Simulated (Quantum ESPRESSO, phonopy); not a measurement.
# LiH: energy less the reference against volume, fitted and tested on a withheld row

The database entry behind the starting cell differs from later determinations by our own check (the deuteride, about 0.2 % short), so it need not match the best structure at ambient conditions.

System: LiH, 1 Li and 1 H in the cell, space group Fm-3m. From the study “LiH (Fm-3m): a volume series of phonon spectra”.

Method: DFT PBE, scalar-relativistic, plane waves, GBRV ultrasoft pseudopotentials (Quantum ESPRESSO 7.5). Settings shared by all rows: cutoff 45 Ry. The supercell is 9.5 Å across at its narrowest and was not tested against a larger one: only its own wavevectors are exact, and acoustic branches between them, with the entropy at low temperature, can be off.

The table, with one value held back:

```
volume (Å³/atom)  energy less the reference (meV/atom)
          7.8805                                 0.379
          8.0414                                 0.000
          8.2022                                 0.349
           8.363                                     ?
          8.5239                                 2.996
          8.7249                                 5.819
```

Q: Choose a law, fit it, and give the withheld energy less the reference (volume = 8.363 Å³/atom).

**Law.** Energy against volume follows the Birch–Murnaghan form, which is a polynomial in the Eulerian strain: second order (which fixes B′ at 4), a parabola in t = (V/8.363)^(−2/3) − 1. In symbols, E = c0 + c1 t + c2 t², with energy less the reference in meV/atom.

**Fit.** Least squares on 5 rows gives c0 = 1.37127, c1 = -104.43 and c2 = 1979.18.

```csv
volume (Å³/atom),t,computed,fit,computed − fit
7.8805,0.040412,0.379,0.3833,-0.0043
8.0414,0.026487,0.000,-0.0063,0.0063
8.2022,0.013027,0.349,0.3467,0.0023
8.5239,-0.012624,2.996,3.0050,-0.0090
8.7249,-0.027847,5.819,5.8142,0.0048
```

The slope vanishes at t = 0.02638, so the minimum lies at V = 8.363 × (1 + t)^(−3/2) = 8.043 Å³/atom. There B = V d²E/dV² = (4/9)(1 + t)² (d²E/dt²) / V = 36.9 GPa.

**Prediction.** At volume = 8.363 Å³/atom, t = 0, so the law predicts 1.3713 meV/atom. The computed value is 1.366 meV/atom, 0.0053 below the prediction. The row lies between fitted rows, so this is an interpolation. The miss is about equal to the rms residual of the fit, 0.0058.

Wall times in the study that this comes from, which may hold more runs than are used here (PBE, LiH, cutoff 45 Ry), on shared hosts:

| program | run | atoms | k-mesh | supercell | hardware | runs | wall time |
| --- | --- | --- | --- | --- | --- | --- | --- |
| Quantum ESPRESSO's pw.x | SCF | 2 | 8×8×8 | – | 4 MPI ranks of Arm Neoverse V2 | 1 | 0.99 s |
| Quantum ESPRESSO's pw.x | cell relaxation | 2 | 10×10×10 | – | 4 MPI ranks of Arm Neoverse V2 | 1 | 3.4 s |
| Quantum ESPRESSO's pw.x | SCF | 2 | 12×12×12 | – | 4 MPI ranks of Arm Neoverse V2 | 6 | 1.3 to 1.4 s each |
| Quantum ESPRESSO's ph.x | phonons by linear response | 2 | 12×12×12 | – | 4 MPI ranks of Arm Neoverse V2 | 6 | 7.9 to 8.5 s each |
| Quantum ESPRESSO's pw.x | SCF | 128 in the unit cell | 2×2×2 | 4×4×4 | 2 MPI ranks of Arm Neoverse V2 | 7 | 16 min each |

Each time is that of one step. Some steps read the files of earlier runs, which need not all be listed here.

[Logs are printed without paths, hosts, clocks, repeated set-up lines and the standing remarks that a program may print on its own settings, such as how far it seeks lower states.]

[Hosts, paths, dates, database ids (printed as entryN), source tags and the programs' standing remarks are cut or masked in the printed files.]

[A step with changed settings may run another functional than the one named; its input shows which.]
